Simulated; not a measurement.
# Collinear magnetic orders of Cr (Chromium)

A self-consistent run ends on one state, which hangs on the start. Several orders of Cr (Chromium) are therefore started and their energies compared.

Calculated with an electronic-structure code; PBEsol; plane-wave spin-polarised DFT, collinear, default PAW files, self-consistent single point.

## Step 1: The structure

Symmetry: Im-3m, No. 229, cubic system. The conventional cell has a = 2.884 Å, b = 2.884 Å, c = 2.884 Å, α = 90.00°, β = 90.00°, γ = 90.00°. Nearest to Cr lie 8 Cr at 2.50 Å.

Coordinates:

```cif
data_structure
_symmetry_space_group_name_H-M 'P 1'
_symmetry_Int_Tables_number 1
_cell_length_a 2.4975
_cell_length_b 2.4975
_cell_length_c 2.4975
_cell_angle_alpha 109.471
_cell_angle_beta 109.471
_cell_angle_gamma 109.471
_cell_volume 11.99
loop_
_atom_site_label
_atom_site_type_symbol
_atom_site_fract_x
_atom_site_fract_y
_atom_site_fract_z
_atom_site_occupancy
Cr1 Cr 0.00000 0.00000 0.00000 1
```

## Step 2: Order 1, typed as ferro +

The density is converged from the given moments; the state reached depends on that start.

All moments start parallel, the simplest order.

The input, input.yaml:

```yaml
crystal:
  lattice:
    - [-1.44195, 1.44195, 1.44195]
    - [1.44195, -1.44195, 1.44195]
    - [1.44195, 1.44195, -1.44195]
  atoms:
    - { symbol: Cr, position: [0.0, 0.0, 0.0], spin: 2.5 }
magnetization:
  spin_polarized: true
kpoints:
  mp_grid: { grid: [16, 16, 16] }
hamiltonian:
  xc: pbesol
scf:
  occupations: { method: fermi_dirac, width: 0.05 }
checkpoint:
  write: ground.run
  compress: false
  write_wavefunctions: false
  write_every: 100000
```

On the command line:

```sh
$ dft run input.yaml --threads 4 --pin off --max-ram 8192MiB --backend cpu --events-out ev --progress --plain --runs-dir out
```

Numbers of over 12 decimals in the logs are rounded to 6 here.

Log:

```text
Engine: dft, aarch64-unknown-linux-gnu
Pseudopotentials: kind: paw
Pseudopotential: Cr, paw, valence charge 14, recommended cutoff 420 eV (normal), Cr.paw
Functional definition: PBEsol
  exchange = pbesol_x
  correlation = pbesol_c
Crystal: 1 atoms, lattice volume = 11.993 Å³
Basis set: ecut = 420 eV, 225 PW (Γ)
Bands: 13, of which v1, the nominal top of the filled ones, is band 7 counted from 1 (6 counted from 0)
Symmetry: 48 space group operations
Space group: Im-3m (ITA 229), of the structure as read, at distance tolerance 2.3e-5 Å
Magnetic group: BNS 229.140 (UNI 1642), of the structure as read, at distance tolerance 2.3e-5 Å
k-points: 145 of 4096
Non-local potential: Cr, projectors of the file, l = 0: 3, l = 1: 2, l = 2: 3, l = 3: 1
PAW form: soft (Blöchl's): semilocal exchange-correlation on the pseudo side does not see the compensation charge
PAW frozen core: Cr, regenerated for the run's functional, and the local potential with it (the file was generated under x = pbe(κ = 0.804, μ = 0.219515), c = pbe(β = 0.066725))
PAW one-centre angular grid: Cr, 590 points (default); XC on 64 Gauss nodes
Initial density: superposition of atomic densities (chi_scale 0.1, normalization cell)
Starting moments: Σ|m| = 2.5 μB on 1 of 1 site
Initial wavefunctions: pseudopotential atomic-orbital guess
Functional: x = pbesol(κ = 0.804, μ = 0.123457), c = pbesol(β = 0.046)
SCF iter   1: F=—  HF=-3352.416736 eV  |F-HF|=—  |Δ(HF+E_count)|=         —  Δρ=3.13e-1 (↑3.13e-1 ↓1.14e-1)  dr2=6.33e0  dr2_m=4.32e0  M=0.089 μB ∫|m|=0.094 μB  β_m=0.30  ethr=3.10e-3  ⟨swp⟩=3.9  Hψ=17285  notcnv=0
Mixer restart at iter 1: flushing history
preconditioner: auto → none  [metal: Δε(μ)=0.033 eV  Ē_g=11.912 eV  σ=0.050 eV  W_gap=0.16  n_scr=0 (ndim 8)  ℏωp=26.3 eV  f_vac=0.000  D(μ)=0.56/eV (n_scr^D=0)]
SCF iter   2: F=—  HF=-3349.568978 eV  |F-HF|=—  |Δ(HF+E_count)|=    2.85e0  Δρ=1.52e-1 (↑1.52e-1 ↓1.23e-1)  dr2=2.81e-1  dr2_m=2.02e0  M=0.119 μB ∫|m|=0.120 μB  β_m=0.41  ethr=3.10e-3  ⟨swp⟩=2.0  Hψ=9586  notcnv=0  defer=284
SCF iter   3: F=—  HF=-3349.213763 eV  |F-HF|=—  |Δ(HF+E_count)|=   3.55e-1  Δρ=6.91e-2 (↑6.91e-2 ↓5.71e-2)  dr2=4.36e-2  dr2_m=4.28e-1  M=0.065 μB ∫|m|=0.065 μB  β_m=0.53  ethr=2.00e-3  ⟨swp⟩=2.0  Hψ=6213  notcnv=0  defer=232
SCF iter   4: F=—  HF=-3349.148393 eV  |F-HF|=—  |Δ(HF+E_count)|=   6.54e-2  Δρ=3.34e-3 (↑2.55e-3 ↓3.34e-3)  dr2=1.53e-3  dr2_m=5.72e-4  M=0.007 μB ∫|m|=0.008 μB  β_m=0.76  ethr=3.12e-4  ⟨swp⟩=2.0  Hψ=5629  notcnv=0  defer=229
SCF iter   5: F=—  HF=-3349.148916 eV  |F-HF|=—  |Δ(HF+E_count)|=   5.24e-4  Δρ=9.43e-4 (↑9.43e-4 ↓1.19e-4)  dr2=8.87e-5  dr2_m=2.67e-5  M=0.001 μB ∫|m|=0.002 μB  β_m=0.83  ethr=1.10e-5  ⟨swp⟩=1.3  Hψ=4195  notcnv=0  defer=221
SCF iter   6: F=—  HF=-3349.148907 eV  |F-HF|=—  |Δ(HF+E_count)|=   9.34e-6  Δρ=1.10e-4 (↑7.94e-5 ↓1.10e-4)  dr2=2.16e-7  dr2_m=9.37e-7  M=0.000 μB ∫|m|=0.000 μB  β_m=0.92  ethr=6.34e-7  ⟨swp⟩=2.0  Hψ=4630  notcnv=0  defer=221
SCF iter   7: F=—  HF=-3349.148908 eV  |F-HF|=—  |Δ(HF+E_count)|=   8.84e-7  Δρ=2.34e-5 (↑9.44e-6 ↓2.34e-5)  dr2=5.94e-8  dr2_m=1.53e-8  M=0.000 μB ∫|m|=0.000 μB  β_m=0.94  ethr=1.54e-9  ⟨swp⟩=2.0  Hψ=5836  notcnv=0  defer=221
SCF iter   8: F=—  HF=-3349.148908 eV  |F-HF|=—  |Δ(HF+E_count)|=   2.33e-8  Δρ=1.02e-6 (↑5.83e-7 ↓1.02e-6)  dr2=1.86e-10  dr2_m=2.58e-11  M=0.000 μB ∫|m|=0.000 μB  β_m=0.97  ethr=4.24e-10  ⟨swp⟩=2.7  Hψ=5494  notcnv=0  defer=221
SCF iter   9: F=-3349.148908 eV  HF=-3349.148908 eV  |F-HF|=5.91e-12  |Δ(HF+E_count)|=  6.05e-11  Δρ=1.80e-7 (↑1.18e-7 ↓1.80e-7)  dr2=7.79e-12  dr2_m=3.26e-13  M=0.000 μB ∫|m|=0.000 μB  ethr=1.33e-12  ⟨swp⟩=1.0  Hψ=10273  notcnv=0
SCF 1 converged in 9 iterations: F = -3349.148908 eV  dr2 = 7.79e-12
  greatest PAW one-centre occupation: 1.000 electrons in one spin orbital (limit 2), on the Cr atom at site 0 (counted from 0), in its partial waves of l = 0
WARN: the starting moments were not kept: the SCF closed with an absolute magnetisation of 2.4e-7 μB, where they sum to 2.5 μB in size (1 site). That is at most 0.1 of that sum. Measured as dr2_m measures the in/out step, that magnetisation stands 2.4e-14 eV from none, at or under the dr2_threshold of 1.0e-7 eV: it is no larger than a step whose dr2_m would equal this threshold. The system may hold no moment; this SC [...]
SCF converged after 9 iterations
Magnetization: 0.0000 μB (7.0000 up, 7.0000 down)
Absolute magnetization: 0.0000 μB (∫|ρ↑−ρ↓|, with the PAW one-centre terms)
Spin contamination: 0.0000 ħ² per cell (⟨S²⟩ above its minimum at these occupations)
Per-site moments (μB) at R_I (Å): [(1.1777545545028106e-8, 1.030231)]
Free energy (F): -3349.148908 eV
Harris-Foulkes:  -3349.148908 eV  (|F-HF|=5.91e-12)
Internal energy: -3349.143417 eV  (E = F + TS)
E sigma→0 (E₀):  -3349.146162 eV
Entropy (-TS):   -0.005491 eV (-5.491 meV/atom)
Fermi energy:    18.432013 eV
--- Per-component energies (eV) ---
  E_band       = -156.495141
  E_kinetic    = 342.240478
  E_local      = -1207.344063  (includes V_loc(G=0)·N_el)
  E_nonlocal   = 79.483643
  E_hartree    = 522.437250
  E_xc         = -138.845160
  E_vxc        = -177.888218  (∫ρ·V_xc dr)
  E_paw        = -1166.506913  (= ΣΔE_a)
  E_vpaw       = -237.861987  (= ΣTr[D̂ρ^β])
  E_aug_tail   = 0.000379  (compensation charges beyond the density's cutoff)
  E_ewald      = -1780.769030
  E_core_change = 0.160000  (= ΣΔE_core)
  E_smearing   = -0.005491  (= −TS)
  E_closure    = 0.000000  (closes the sum)
  Σ components = -3349.148908   (vs F -3349.148908, Δ=0.00e0)
```

Wall time 2 s (4 threads of Arm Neoverse V1, shared host); peak memory 0.29 GiB.

Reading the cycles: dr2 is the Hartree energy of the density residual (eV), the measure of convergence; HF is the Harris–Foulkes estimate of the energy, which meets the free energy F at convergence.

The site moment vanishes on all atoms.

The run ends non-magnetic by the rule used here (no moment over 0.15 μB; the largest is 0.000).

## Step 3: Order 2, typed as antiferro q=(1/2,1/2,1/2) +−

Wavevectors q are in fractions of the reciprocal vectors of the first cell as typed.

Now an order with opposed moments, at the same cutoff and smearing.

This order needs a doubled cell of 2 atoms.

input.yaml, the sections that differ from step 2:

```yaml
crystal:
  lattice:
    - [-2.8839, 2.8839, 2.8839]
    - [0.0, 0.0, 2.8839]
    - [0.0, 2.8839, 0.0]
  atoms:
    - { symbol: Cr, position: [0.0, 0.0, 0.0], spin: 2.5 }
    - { symbol: Cr, position: [0.5, 0.0, 0.0], spin: -2.5 }
kpoints:
  mp_grid: { grid: [8, 16, 16] }
# magnetization, hamiltonian, scf, checkpoint: as in step 2
```

Log:

```text
[...]
Crystal: 2 atoms, lattice volume = 23.985 Å³
Basis set: ecut = 420 eV, 461 PW (Γ)
Bands: 21, of which v1, the nominal top of the filled ones, is band 14 counted from 1 (13 counted from 0)
Symmetry: 48 space group operations
[...]
k-points: 85 of 2048
[...]
Starting moments: Σ|m| = 5 μB on 2 of 2 sites
Starting magnetic order: antiferromagnet; a translation exchanges its spin sublattices: spin-degenerate at every k-point
[...]
SCF iter   1: F=—  HF=-6704.800315 eV  |F-HF|=—  |Δ(HF+E_count)|=         —  Δρ=2.05e-1 (↑2.05e-1 ↓2.05e-1)  dr2=1.24e1  dr2_m=5.83e0  M=0.000 μB ∫|m|=0.760 μB  β_m=0.30  ethr=3.10e-3  ⟨swp⟩=3.7  Hψ=6210  notcnv=0  defer=1
[...]
SCF iter  11: F=-6698.319253 eV  HF=-6698.319253 eV  |F-HF|=4.18e-11  |Δ(HF+E_count)|=  3.73e-11  Δρ=3.87e-7 (↑3.87e-7 ↓3.87e-7)  dr2=5.61e-11  dr2_m=1.66e-11  M=0.000 μB ∫|m|=2.092 μB  ethr=1.72e-12  ⟨swp⟩=1.0  Hψ=4972  notcnv=0
SCF 1 converged in 11 iterations: F = -6698.319253 eV  dr2 = 5.61e-11
[...]
SCF converged after 11 iterations
Magnetization: 0.0000 μB (14.0000 up, 14.0000 down)
Absolute magnetization: 2.0923 μB (∫|ρ↑−ρ↓|)
[...]
Per-site moments (μB) at R_I (Å): [(0.977666, 1.030231), (-0.977666, 1.030231)]
Free energy (F): -6698.319253 eV
[...]
Internal energy: -6698.312456 eV  (E = F + TS)
E sigma→0 (E₀):  -6698.315855 eV
Entropy (-TS):   -0.006797 eV (-3.399 meV/atom)
Fermi energy:    18.402444 eV
[...]
```

The job ended after 2.1 s (4 threads; peak memory 0.37 GiB; 6.9 s of CPU time).

Site moment by atom:

```
atom  site moment (μB)
 Cr1             0.978
 Cr2            -0.978
```

The run ends antiferromagnetic, with moments up to 0.978 μB, 10.7 meV an atom below the first run in free energy.

## Step 4: Order 3, typed as antiferro q=(0,0,1/2) +−

The density is converged from the given moments; the state reached depends on that start.

This order needs a doubled cell of 2 atoms.

This run holds the same structure in another cell (a 4.995 → 2.498 Å, b 2.884 → 2.498 Å, c 2.884 → 4.995 Å, α 90.0 → 109.5°, β 54.7 → 109.5°, γ 54.7 → 109.5°).

input.yaml, the sections that differ from step 3:

```yaml
crystal:
  lattice:
    - [-1.44195, 1.44195, 1.44195]
    - [1.44195, -1.44195, 1.44195]
    - [2.8839, 2.8839, -2.8839]
  atoms:
    - { symbol: Cr, position: [0.0, 0.0, 0.0], spin: 2.5 }
    - { symbol: Cr, position: [0.0, 0.0, 0.5], spin: -2.5 }
kpoints:
  mp_grid: { grid: [16, 16, 8] }
# magnetization, hamiltonian, scf, checkpoint: as in step 3
```

Log:

```text
[...]
Crystal: 2 atoms, lattice volume = 23.985 Å³
Basis set: ecut = 420 eV, 459 PW (Γ)
Bands: 21, of which v1, the nominal top of the filled ones, is band 14 counted from 1 (13 counted from 0)
Symmetry: 8 space group operations
[...]
k-points: 333 of 2048
[...]
Starting moments: Σ|m| = 5 μB on 2 of 2 sites
[...]
k-point 0 ↑: bands = [... 10 lower, 16.1191, 17.6004, 17.6004, 17.6004, 19.4468, 19.5384, 19.5384, 19.5418, ... 3 higher]
  k-point 1 ↑: bands = [... 10 lower, 16.1696, 17.5370, 17.5899, 17.7121, 18.9497, 19.4682, 19.5431, 19.5697, ... 3 higher]
  k-point 2 ↑: bands = [... 10 lower, 16.3157, 17.3602, 17.5358, 18.0381, 18.0643, 19.3157, 19.4793, 19.5594, ... 3 higher]
  k-point 332 ↓: bands = [... 10 lower, 15.7552, 15.7552, 18.0003, 18.0003, 18.8273, 18.8273, 21.0102, 21.0102, ... 3 higher]
[key lines of the parts left out:]
SCF converged after 11 iterations
Magnetization: 0.0000 μB (14.0000 up, 14.0000 down)
Free energy (F): -6698.297816 eV
Fermi energy:    18.432009 eV
```

Wall time 8.6 s (4 threads); peak memory 0.63 GiB.

The site moment vanishes on all atoms.

The run ends non-magnetic by the rule used here (no moment over 0.15 μB; the largest is 0.000).

## Step 5: Energies of the orders

Lowest of the starts tried; no proof of the ground state; «order kept» is no where a typed moment turned over or fell under 0.15 μB. Ranking, by row:

```
                 typed order        final state  order kept  energy over the lowest (meV an atom)  energy (meV a magnetic atom)  largest moment (μB)  net moment (μB a cell)  atoms
antiferro q=(1/2,1/2,1/2) +-  antiferromagnetic         yes                                     0                             0                0.978                       0      2
    antiferro q=(0,0,1/2) +-       non-magnetic          no                                 10.72                         10.72                    0                       0      2
                     ferro +       non-magnetic          no                                 10.72                         10.72                    0                       0      1
```

## Step 6: Outcome

```
lowest state found                : antiferromagnetic (typed antiferro q=(1/2,1/2,1/2) +−)
largest site moment in that state : 0.978 μB
net moment a cell in that state   : 0 μB
next state                        : non-magnetic, 10.7 meV a magnetic atom higher
```

**Reading.** Of the runs that finished, the antiferromagnetic state from the start «antiferro q=(1/2,1/2,1/2) +−» lies lowest, with moments up to 0.978 μB, 11 meV a magnetic atom below the next, a non-magnetic state. That difference is the free energy gained by forming the moments at this smearing; at zero width it is larger. 2 of 3 starts lost or turned typed moments, so their energies belong to the state reached, not the one typed.

To bear in mind: Only free energies at a smearing of 0.05 eV are compared; with states at the Fermi level the differences shift at zero width. Only 2 distinct collinear end states were compared; further patterns, canted and longer-period orders are not in the ranking. The cell is a database entry; whether it is the phase that this substance takes at low temperature was not checked, so the results belong to this structure alone.

[Logs and program files are shortened in this print: banners, set-up blocks, solver, clock and traceback lines can be left out without a mark of their own.]

[Logs are printed without paths, hosts, clocks, repeated set-up lines and the standing remarks that a program may print on its own settings, such as how far it seeks lower states.]

[Hosts, paths, dates, database ids (printed as entryN), source tags and the programs' standing remarks are cut or masked in the printed files.]

[Where a cell is said to come from a database of computed structures, the database is the Materials Project.]
